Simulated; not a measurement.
## Ca_Mg (site 1) (+1) in a 80-atom cell of CaMg3Si4O12 (C2)

How does the lattice of CaMg3Si4O12 (C2) respond to Ca_Mg (site 1) at charge +1, and which states lie at the filling edge? The model is a cell of 80 host atoms with 1 Mg taken out and 1 Ca put in.

Program: an electronic-structure code. Level of theory: plane-wave PAW DFT, PBEsol; relaxation and single points of a defect supercell at fixed charge in a uniform background. Results are calculated unless marked as measured.

## (1) The structure

The cell holds 80 atoms: 5 Ca, 11 Mg, 16 Si and 48 O. Cell: a = 10.321 Å, b = 9.607 Å, c = 13.176 Å, α = 51.0°, β = 61.9°, γ = 82.7°. It derives from CaMg3Si4O12 (space group C2). Nearest the centre at fractional (0.548, 0.452, 0.548): Ca12 at 0.00 Å, O64 at 2.02 Å, O60 at 2.02 Å, O35 at 2.07 Å, O38 at 2.07 Å, O46 at 2.16 Å, O43 at 2.16 Å, Mg6 at 3.11 Å. The cell carries charge +1.

The host's dielectric constants go in as inputs: principal values (2.94, 2.96, 3.04) for the electrons alone, principal values (7.02, 8.02, 8.51) with the ions, from a response run on this crystal (DFPT, PBEsol) at that run's own cell.

The cell's shortest repeat is 9.6 Å.

The total moment is held at 1 μB.

## (2) Relaxation, PBEsol

Each atom starts 0.05 Å or so off its site in a random direction: a symmetric start keeps its symmetry, and would miss off-centre moves and Jahn–Teller distortions. Forces are taken at one point at (¼, ¼, ¼). The cell holds 1 electron fewer than the neutral one, with a uniform background that keeps it neutral on the whole. The electron count is odd, so at least one spin is unpaired; this run locks the moment at 1 μB.

Input file qp1_M1.relax/input.yaml:

```yaml
crystal:
  lattice:
    - [-1.56522574, 8.88673613, 5.01060885]
    - [8.16220748, 0.0, 5.06687067]
    - [9.72743322, 8.88673613, 0.05626182]
  atoms:
    - { symbol: Ca, position: [0.40057932, 0.09942068, 0.40057932] }
    - { symbol: Ca, position: [0.40057932, 0.09942068, 0.90057932] }
    - { symbol: Ca, position: [0.90057932, 0.59942068, 0.40057932] }
    - { symbol: Ca, position: [0.90057932, 0.59942068, 0.90057932] }
    - { symbol: Mg, position: [0.20434025, 0.29565975, 0.20434025] }
    - { symbol: Mg, position: [0.20434025, 0.29565975, 0.70434025] }
    - { symbol: Mg, position: [0.70434025, 0.79565975, 0.20434025] }
    - { symbol: Mg, position: [0.70434025, 0.79565975, 0.70434025] }
    - { symbol: Mg, position: [0.04814516, 0.95185484, 0.04814516] }
    - { symbol: Mg, position: [0.04814516, 0.95185484, 0.54814516] }
    - { symbol: Mg, position: [0.54814516, 0.45185484, 0.04814516] }
    - { symbol: Mg, position: [0.54814516, 0.45185484, 0.54814516] }
    - { symbol: Mg, position: [0.37229638, 0.62770362, 0.37229638] }
    - { symbol: Mg, position: [0.37229638, 0.62770362, 0.87229638] }
    - { symbol: Mg, position: [0.87229638, 0.12770362, 0.37229638] }
    - { symbol: Mg, position: [0.87229638, 0.12770362, 0.87229638] }
    - { symbol: Si, position: [0.14703778, 0.34875196, 0.44414835] }
    - { symbol: Si, position: [0.14703778, 0.34875196, 0.94414835] }
    - { symbol: Si, position: [0.64703778, 0.84875196, 0.44414835] }
    - { symbol: Si, position: [0.64703778, 0.84875196, 0.94414835] }
    - { symbol: Si, position: [0.44414835, 0.06006191, 0.14703778] }
    - { symbol: Si, position: [0.44414835, 0.06006191, 0.64703778] }
    - { symbol: Si, position: [0.94414835, 0.56006191, 0.14703778] }
    - { symbol: Si, position: [0.94414835, 0.56006191, 0.64703778] }
    - { symbol: Si, position: [0.10340743, 0.90791398, 0.30247224] }
    - { symbol: Si, position: [0.10340743, 0.90791398, 0.80247224] }
    - { symbol: Si, position: [0.60340743, 0.40791398, 0.30247224] }
    - { symbol: Si, position: [0.60340743, 0.40791398, 0.80247224] }
    - { symbol: Si, position: [0.30247224, 0.68620635, 0.10340743] }
    - { symbol: Si, position: [0.30247224, 0.68620635, 0.60340743] }
    - { symbol: Si, position: [0.80247224, 0.18620635, 0.10340743] }
    - { symbol: Si, position: [0.80247224, 0.18620635, 0.60340743] }
    - { symbol: O, position: [0.18391684, 0.2127018, 0.4063647] }
    - { symbol: O, position: [0.18391684, 0.2127018, 0.9063647] }
    - { symbol: O, position: [0.68391684, 0.7127018, 0.4063647] }
    - { symbol: O, position: [0.68391684, 0.7127018, 0.9063647] }
    - { symbol: O, position: [0.4063647, 0.19701666, 0.18391684] }
    - { symbol: O, position: [0.4063647, 0.19701666, 0.68391684] }
    - { symbol: O, position: [0.9063647, 0.69701666, 0.18391684] }
    - { symbol: O, position: [0.9063647, 0.69701666, 0.68391684] }
    - { symbol: O, position: [0.06554872, 0.04019463, 0.3446763] }
    - { symbol: O, position: [0.06554872, 0.04019463, 0.8446763] }
    - { symbol: O, position: [0.56554872, 0.54019463, 0.3446763] }
    - { symbol: O, position: [0.56554872, 0.54019463, 0.8446763] }
    - { symbol: O, position: [0.3446763, 0.54958035, 0.06554872] }
    - { symbol: O, position: [0.3446763, 0.54958035, 0.56554872] }
    - { symbol: O, position: [0.8446763, 0.04958035, 0.06554872] }
    - { symbol: O, position: [0.8446763, 0.04958035, 0.56554872] }
    - { symbol: O, position: [0.23958827, 0.37304052, 0.00408905] }
    - { symbol: O, position: [0.23958827, 0.37304052, 0.50408905] }
    - { symbol: O, position: [0.73958827, 0.87304052, 0.00408905] }
    - { symbol: O, position: [0.73958827, 0.87304052, 0.50408905] }
    - { symbol: O, position: [0.00408905, 0.38328216, 0.23958827] }
    - { symbol: O, position: [0.00408905, 0.38328216, 0.73958827] }
    - { symbol: O, position: [0.50408905, 0.88328216, 0.23958827] }
    - { symbol: O, position: [0.50408905, 0.88328216, 0.73958827] }
    - { symbol: O, position: [0.01344268, 0.90595329, 0.23249688] }
    - { symbol: O, position: [0.01344268, 0.90595329, 0.73249688] }
    - { symbol: O, position: [0.51344268, 0.40595329, 0.23249688] }
    - { symbol: O, position: [0.51344268, 0.40595329, 0.73249688] }
    - { symbol: O, position: [0.23249688, 0.84810715, 0.01344268] }
    - { symbol: O, position: [0.23249688, 0.84810715, 0.51344268] }
    - { symbol: O, position: [0.73249688, 0.34810715, 0.01344268] }
    - { symbol: O, position: [0.73249688, 0.34810715, 0.51344268] }
    - { symbol: O, position: [0.45978569, 0.79368823, 0.05974129] }
    - { symbol: O, position: [0.45978569, 0.79368823, 0.55974129] }
    - { symbol: O, position: [0.95978569, 0.29368823, 0.05974129] }
    - { symbol: O, position: [0.95978569, 0.29368823, 0.55974129] }
    - { symbol: O, position: [0.05974129, 0.68678478, 0.45978569] }
    - { symbol: O, position: [0.05974129, 0.68678478, 0.95978569] }
    - { symbol: O, position: [0.55974129, 0.18678478, 0.45978569] }
    - { symbol: O, position: [0.55974129, 0.18678478, 0.95978569] }
    - { symbol: O, position: [0.28693546, 0.96796815, 0.1809872] }
    - { symbol: O, position: [0.28693546, 0.96796815, 0.6809872] }
    - { symbol: O, position: [0.78693546, 0.46796815, 0.1809872] }
    - { symbol: O, position: [0.78693546, 0.46796815, 0.6809872] }
    - { symbol: O, position: [0.1809872, 0.56410919, 0.28693546] }
    - { symbol: O, position: [0.1809872, 0.56410919, 0.78693546] }
    - { symbol: O, position: [0.6809872, 0.06410919, 0.28693546] }
    - { symbol: O, position: [0.6809872, 0.06410919, 0.78693546] }
  supercell: [1, 1, 1]
  defects: [{ substitution: { at: 11, symbol: Ca } }]
total_charge: 1
basis:
  ecutwfc: 420
  xc_grid: 2
hamiltonian:
  xc: pbesol
kpoints:
  mp_grid: { grid: [1, 1, 1], shift: [0.25, 0.25, 0.25] }
magnetization:
  spin_polarized: true
  initial_magnetization: 1
  spin_locking: { lock_magnetization: hard }
scf:
  occupations: { method: fixed }
  max_iter: 60
output:
  forces: true
  charged_corrections:
    epsilon: [[2.95, 0.0, 0.03], [0.0, 2.96, 0.0], [0.03, 0.0, 3.03]]
    static_epsilon: [[8.32, 0.0, -0.49], [0.0, 8.02, 0.0], [-0.49, 0.0, 7.21]]
relax:
  f_tol: 0.02
  max_steps: 80
  random_displacement: { amplitude: 0.05, seed: 353 }
checkpoint:
  write: "../qp1_M1.relax.run"
  compress: false
  write_wavefunctions: true
  write_every: 100000
```

Started as:

```bash
dft run input.yaml --threads 4 --pin off --max-ram 7536MiB --backend cpu --events-out ev --progress --plain --runs-dir out
```

Numbers of over 12 decimals in the logs are rounded to 6 here.

Output:

```text
[... repeated set-up lines and file paths are left out, and long positions are rounded to six places ...]
Engine: dft, aarch64-unknown-linux-gnu
Pseudopotentials: kind: paw
Pseudopotential: Ca, paw, valence charge 10, recommended cutoff 420 eV (normal), Ca.paw
Pseudopotential: Mg, paw, valence charge 10, recommended cutoff 420 eV (normal), Mg.paw
Pseudopotential: Si, paw, valence charge 4, recommended cutoff 420 eV (normal), Si.paw
Pseudopotential: O, paw, valence charge 6, recommended cutoff 420 eV (normal), O.paw
Functional definition: PBEsol
  exchange = pbesol_x
  correlation = pbesol_c
Crystal: 80 atoms, lattice volume = 867.851 Å³
Basis set: ecut = 420 eV, 16945 PW (Γ), exchange–correlation on 144×144×180 points (8 copies of the dense FFT grid, shifted against one another)
Bands: 336, of which v1, the nominal top of the filled ones, is band 256 counted from 1 (255 counted from 0)
Symmetry: 1 space group operations
k-points: 1
Non-local potential: Ca, projectors of the file, l = 0: 3, l = 1: 2, l = 2: 2
Non-local potential: Mg, projectors of the file, l = 0: 3, l = 1: 2, l = 2: 1
Non-local potential: Si, projectors of the file, l = 0: 2, l = 1: 2, l = 2: 2
Non-local potential: O, projectors of the file, l = 0: 2, l = 1: 2, l = 2: 1
PAW form: soft (Blöchl's): semilocal exchange-correlation on the pseudo side does not see the compensation charge
PAW frozen core: Ca, regenerated for the run's functional, and the local potential with it (the file was generated under x = pbe(κ = 0.804, μ = 0.219515), c = pbe(β = 0.066725))
PAW frozen core: Mg, regenerated for the run's functional, and the local potential with it (the file was generated under x = pbe(κ = 0.804, μ = 0.219515), c = pbe(β = 0.066725))
PAW frozen core: Si, regenerated for the run's functional, and the local potential with it (the file was generated under x = pbe(κ = 0.804, μ = 0.219515), c = pbe(β = 0.066725))
PAW frozen core: O, regenerated for the run's functional, and the local potential with it (the file was generated under x = pbe(κ = 0.804, μ = 0.219515), c = pbe(β = 0.066725))
PAW one-centre angular grid: Ca, 110 points (default); XC on 64 Gauss nodes
PAW one-centre angular grid: Mg, 110 points (default); XC on 64 Gauss nodes
PAW one-centre angular grid: Si, 110 points (default); XC on 64 Gauss nodes
PAW one-centre angular grid: O, 110 points (default); XC on 64 Gauss nodes
Initial density: superposition of atomic densities (chi_scale 0.1, normalization cell, long waves kept (reshape's long-wave potential 0.20 eV rms))
Starting moments: Σ|m| = 1 μB on 80 of 80 sites
Initial wavefunctions: pseudopotential atomic-orbital guess
Functional: x = pbesol(κ = 0.804, μ = 0.123457), c = pbesol(β = 0.046)
SCF iter   1: F=—  HF=-67022.472094 eV  |F-HF|=—  |Δ(HF+E_count)|=         —  Δρ=5.06e-2 (↑4.87e-2 ↓5.06e-2)  dr2=1.28e2  dr2_m=2.69e-1  M=1.000 μB ∫|m|=1.037 μB  β_m=0.30  ethr=3.10e-3  ⟨swp⟩=8.0  Hψ=2291  notcnv=0  defer=150
preconditioner: auto → Resta (q_TF=auto, 2.498 Å⁻¹)  ε∞=3.3  [insulator: Δε(μ)=0.098 eV  Ē_g=17.005 eV  n_scr=220 (ndim 8)  ℏωp=25.6 eV  f_vac=0.000  ε∞_Penn≈3.3]
spin=Collinear: Resta preconditioning applied to the charge; magnetization (m = ρ↑ − ρ↓) channel mixes plain (no charge-response kernel on spin).
SCF iter   2: F=—  HF=-66996.272438 eV  |F-HF|=—  |Δ(HF+E_count)|=    2.62e1  Δρ=3.16e-2 (↑3.03e-2 ↓3.16e-2)  dr2=5.09e1  dr2_m=1.11e-1  M=1.000 μB ∫|m|=1.052 μB  β_m=0.50  ethr=3.10e-3  ⟨swp⟩=4.5  Hψ=1147  notcnv=0  defer=152
SCF iter   3: F=—  HF=-66982.476530 eV  |F-HF|=—  |Δ(HF+E_count)|=    1.38e1  Δρ=2.74e-2 (↑1.36e-2 ↓2.74e-2)  dr2=1.57e1  dr2_m=6.79e-1  M=1.000 μB ∫|m|=1.172 μB  β_m=0.46  ethr=3.10e-3  ⟨swp⟩=5.5  Hψ=1752  notcnv=0  defer=157
SCF iter   4: F=—  HF=-66980.239249 eV  |F-HF|=—  |Δ(HF+E_count)|=    2.24e0  Δρ=1.24e-2 (↑6.54e-3 ↓1.24e-2)  dr2=2.67e0  dr2_m=1.94e-1  M=1.000 μB ∫|m|=1.128 μB  β_m=0.53  ethr=3.06e-3  ⟨swp⟩=3.0  Hψ=979  notcnv=0  defer=157
SCF iter   5: F=—  HF=-66980.328210 eV  |F-HF|=—  |Δ(HF+E_count)|=   8.90e-2  Δρ=1.36e-2 (↑5.14e-3 ↓1.36e-2)  dr2=3.19e0  dr2_m=2.69e-1  M=1.000 μB ∫|m|=1.149 μB  β_m=0.46  ethr=5.23e-4  ⟨swp⟩=4.0  Hψ=905  notcnv=0  defer=157
SCF iter   6: F=—  HF=-66980.059729 eV  |F-HF|=—  |Δ(HF+E_count)|=   2.68e-1  Δρ=9.24e-3 (↑3.10e-3 ↓9.24e-3)  dr2=1.34e0  dr2_m=1.30e-1  M=1.000 μB ∫|m|=1.132 μB  β_m=0.41  ethr=5.23e-4  ⟨swp⟩=2.5  Hψ=739  notcnv=0  defer=157
SCF iter   7: F=—  HF=-66979.959437 eV  |F-HF|=—  |Δ(HF+E_count)|=   1.00e-1  Δρ=7.37e-3 (↑1.99e-3 ↓7.37e-3)  dr2=7.70e-1  dr2_m=1.03e-1  M=1.000 μB ∫|m|=1.115 μB  β_m=0.44  ethr=2.63e-4  ⟨swp⟩=2.5  Hψ=763  notcnv=0  defer=157
SCF iter   8: F=—  HF=-66979.980529 eV  |F-HF|=—  |Δ(HF+E_count)|=   2.11e-2  Δρ=5.07e-3 (↑1.75e-3 ↓5.07e-3)  dr2=4.31e-1  dr2_m=3.84e-2  M=1.000 μB ∫|m|=1.103 μB  β_m=0.38  ethr=1.51e-4  ⟨swp⟩=3.0  Hψ=692  notcnv=0  defer=157
SCF iter   9: F=—  HF=-66979.951428 eV  |F-HF|=—  |Δ(HF+E_count)|=   2.91e-2  Δρ=3.05e-3 (↑8.10e-4 ↓3.05e-3)  dr2=1.47e-1  dr2_m=1.53e-2  M=1.000 μB ∫|m|=1.097 μB  β_m=0.48  ethr=8.43e-5  ⟨swp⟩=2.0  Hψ=549  notcnv=0  defer=157
[...]
relax step   2: F+E_penalty+E_count = -66982.05631273 eV  Δ(F+E_penalty+E_count) = -2.111e0 eV  max|allowed force component| = 2.099e0 eV/Å  Δτ_max = 0.1176 Å  (16 SCF iters, dr2 threshold 1.00e-4 eV, accepted)
relax step   3: F+E_penalty+E_count = -66983.00836392 eV  Δ(F+E_penalty+E_count) = -9.521e-1 eV  max|allowed force component| = 1.994e-1 eV/Å  Δτ_max = 0.1141 Å  (14 SCF iters, dr2 threshold 1.00e-4 eV, accepted)
relax step   4: F+E_penalty+E_count = -66983.02774150 eV  Δ(F+E_penalty+E_count) = -1.938e-2 eV  max|allowed force component| = 1.387e-1 eV/Å  Δτ_max = 0.0495 Å  (17 SCF iters, dr2 threshold 2.48e-6 eV, accepted)
relax step   5: F+E_penalty+E_count = -66983.03761369 eV  Δ(F+E_penalty+E_count) = -9.872e-3 eV  max|allowed force component| = 2.203e-2 eV/Å  Δτ_max = 0.0161 Å  (16 SCF iters, dr2 threshold 1.20e-6 eV, accepted)
[...]
relax step   6: F+E_penalty+E_count = -66983.03791373 eV  Δ(F+E_penalty+E_count) = -3.000e-4 eV  max|allowed force component| = 1.051e-2 eV/Å  Δτ_max = 0.0048 Å  (15 SCF iters, accepted)
NSCF: frozen V_eff on 1 k-points
the band table was solved once a step of the walk had ended and its energy, with any forces and stress, was formed, with the checks that follow a solve (3075 applications of the Hamiltonian). They found nothing against the state; [...]
SCF converged after 15 iterations
Stability checked in part: among states of this total moment the steps that led to this state did not find it unstable. No probe was made; neither looks for a lower state of another moment (fixed_total_moment; see scf.lower_state_search)
Magnetization: 1.0000 μB (256.0000 up, 255.0000 down)
Absolute magnetization: 1.0971 μB (∫|ρ↑−ρ↓|, with the PAW one-centre terms)
Spin contamination: 0.0007 ħ² per cell (⟨S²⟩ above its minimum at these occupations)
Per-site moments (μB) at R_I (Å): [(-0.000565839, 0.930363), (-0.000556367, 0.933471), (-0.000580764, 0.933365), [... 77 left out ...]
Free energy (F): -66983.037914 eV
Harris-Foulkes:  -66983.037914 eV  (|F-HF|=8.59e-10)
Internal energy: -66983.037914 eV  (E = F + TS)
E sigma→0 (E₀):  -66983.037914 eV
Fermi energy:    5.724360 (↑ 5.634569, ↓ 5.724360) eV
--- Per-component energies (eV) ---
  E_band       = -4547.977948
  E_kinetic    = 11487.835007
  E_local      = -38867.351371  (includes V_loc(G=0)·N_el)
  E_nonlocal   = 4083.145156
  E_hartree    = 13859.869352
  E_xc         = -5419.754461
  E_vxc        = -6569.028148  (∫ρ·V_xc dr)
  E_paw        = -22602.017124  (= ΣΔE_a)
  E_vpaw       = -2402.438444  (= ΣTr[D̂ρ^β])
  E_aug_tail   = 0.121117  (compensation charges beyond the density's cutoff)
  E_ewald      = -29528.325835
  E_core_change = 3.440247  (= ΣΔE_core)
  E_smearing   = -0.000000  (= −TS)
  E_closure    = 0.000000  (closes the sum)
  E_deformation_potential = 15.704678  (in the stress; not in F)
  Σ components = -66983.037914   (vs F -66983.037914, Δ=0.00e0)
--- Forces (eV/Å), atoms counted from 1 ---
  atom   1  Ca     0.00024857     0.00723395    -0.00267659
  atom   2  Ca     0.00151482    -0.00229232     0.00614235
  [... 3 atoms left out ...]
  atom   6  Mg    -0.00009906     0.00057418     0.00360783
  atom   7  Mg     0.00092594    -0.00034495    -0.00070000
  [... 4 atoms left out ...]
  atom  12  Ca     0.00273805     0.00399039    -0.00041709
  atom  13  Mg    -0.00320213     0.00116969    -0.00535695
  [... 21 atoms left out ...]
  atom  35  O     -0.00184076     0.00210792     0.00191151
  [... 2 atoms left out ...]
  atom  38  O     -0.00314009     0.00267492    -0.00305460
  [... 4 atoms left out ...]
  atom  43  O     -0.00173494    -0.00130830     0.00101374
  [... 2 atoms left out ...]
  atom  46  O      0.00124137    -0.00274583    -0.00039925
  [... 13 atoms left out ...]
  atom  60  O      0.00172212    -0.00069525    -0.00466349
  [... 3 atoms left out ...]
  atom  64  O     -0.00186608     0.00361693    -0.00027302
  [... 16 atoms left out ...]
  max |Σ_I F_I| component: 6.64e-6 eV/Å
--- Charged-cell corrections in eV (Makov–Payne, q = +1.000 e, ε = [[8.320, 0.000, -0.490], [0.000, 8.020, 0.000], [-0.490, 0.000, 7.210]]) ---
  F (periodic)     = -66983.037914  (uncorrected; the corrections below are reported, never added to it)
  E_corr1          = +0.277402  (monopole, q²α_M/2ε̄L, of the cell on which ε is isotropic)
  F Makov-Payne    = -66982.760512  (F + E_corr1; no measured alignment; for a localised charge, not one spread in a band: unchecked)
  no potential alignment in this run, which stands beside a crystal: run the host's input off dft write-host-input, and read the two finished runs by dft place-levels (neither reads a slab, a wire or a sheet, whose cell leaves a vacuum)
--- Band table (eV) ---
  k-point 0 ↑: bands = ["-66.7544", "-66.7220", "-66.7172", "-66.6625", [... 328 left out ...] "16.8013", "16.8386", "16.9141", "16.9501"]
  k-point 0 ↓: bands = ["-66.7545", "-66.7222", "-66.7174", "-66.6626", [... 328 left out ...] "16.8090", "16.8465", "16.9208", "16.9554"]
--- Relaxed structure (6 steps of the walk, 6 accepted, 0 SCFs on fresh bases) ---
  F+E_penalty+E_count = -66983.03791373 eV   max|allowed force component| = 1.051e-2 eV/Å
  atoms:
    - { symbol: Ca, position: [0.400960, 0.098776, 0.401206] }
    - { symbol: Ca, position: [0.393586, 0.093781, 0.911683] }
    [... 3 atoms left out ...]
    - { symbol: Mg, position: [0.199461, 0.293244, 0.706307] }
    - { symbol: Mg, position: [0.706165, 0.799872, 0.199768] }
    [... 4 atoms left out ...]
    - { symbol: Ca, position: [0.547794, 0.451583, 0.548346] }
    - { symbol: Mg, position: [0.368171, 0.631613, 0.368156] }
    [... 21 atoms left out ...]
    - { symbol: O, position: [0.702021, 0.730118, 0.392917] }
    [... 2 atoms left out ...]
    - { symbol: O, position: [0.392764, 0.173989, 0.702504] }
    [... 4 atoms left out ...]
    - { symbol: O, position: [0.564696, 0.552160, 0.330162] }
    [... 2 atoms left out ...]
    - { symbol: O, position: [0.329464, 0.552257, 0.564969] }
    [... 13 atoms left out ...]
    - { symbol: O, position: [0.502010, 0.398962, 0.751260] }
    [... 3 atoms left out ...]
    - { symbol: O, position: [0.750935, 0.347700, 0.501905] }
    [... 16 atoms left out ...]
```

Wall time 4.6 min (4 threads of Arm Neoverse V2, shared host); peak memory 3.3 GiB.

Relaxation path:

```
step  energy less that of the first step (eV)  largest force component (eV/Å)
   1                                   0.0000                          3.4414
   2                                  -2.1106                          2.0994
   3                                  -3.0626                          0.1994
   4                                  -3.0820                          0.1387
   5                                  -3.0919                          0.0220
   6                                  -3.0922                          0.0105
```

The atoms that moved most (Å, from the sites as typed, ahead of the random displacement, the mean shift of all atoms taken out):

| atom | dx | dy | dz | length |
| --- | --- | --- | --- | --- |
| O38 | 0.016 | 0.040 | -0.181 | 0.186 |
| O35 | -0.015 | 0.037 | 0.181 | 0.185 |
| O60 | 0.145 | 0.061 | -0.089 | 0.181 |
| O64 | -0.143 | 0.057 | 0.092 | 0.179 |
| O46 | 0.042 | -0.145 | -0.060 | 0.162 |
| O43 | -0.041 | -0.141 | 0.058 | 0.158 |
| Ca2 | 0.075 | 0.032 | -0.061 | 0.101 |
| Ca3 | -0.070 | 0.032 | 0.062 | 0.099 |

The largest force component ends at 0.0105 eV/Å, within the tolerance of 0.02 eV/Å. The energy fell by 3.09 eV, counted from the randomly displaced start.

Neighbours of Ca12 at the end:

```
atom  distance (Å)
 O64         2.190
 O60         2.190
 O35         2.237
 O38         2.237
 O43         2.303
 O46         2.304
 Mg6         3.151
 Mg7         3.152
Mg13         3.198
```

(Continued in part 2 of 2.)

[Logs are printed without paths, hosts, clocks, repeated set-up lines and the standing remarks that a program may print on its own settings, such as how far it seeks lower states.]

[Hosts, paths, dates, database ids (printed as entryN), source tags and the programs' standing remarks are cut or masked in the printed files.]

[A defect's name tells the site on which it was built; relaxed atoms can leave that site.]

[For some hosts the program warned that the k-mesh of the response run may be too coarse for force constants and the static dielectric constant; such warnings are not shown here.]
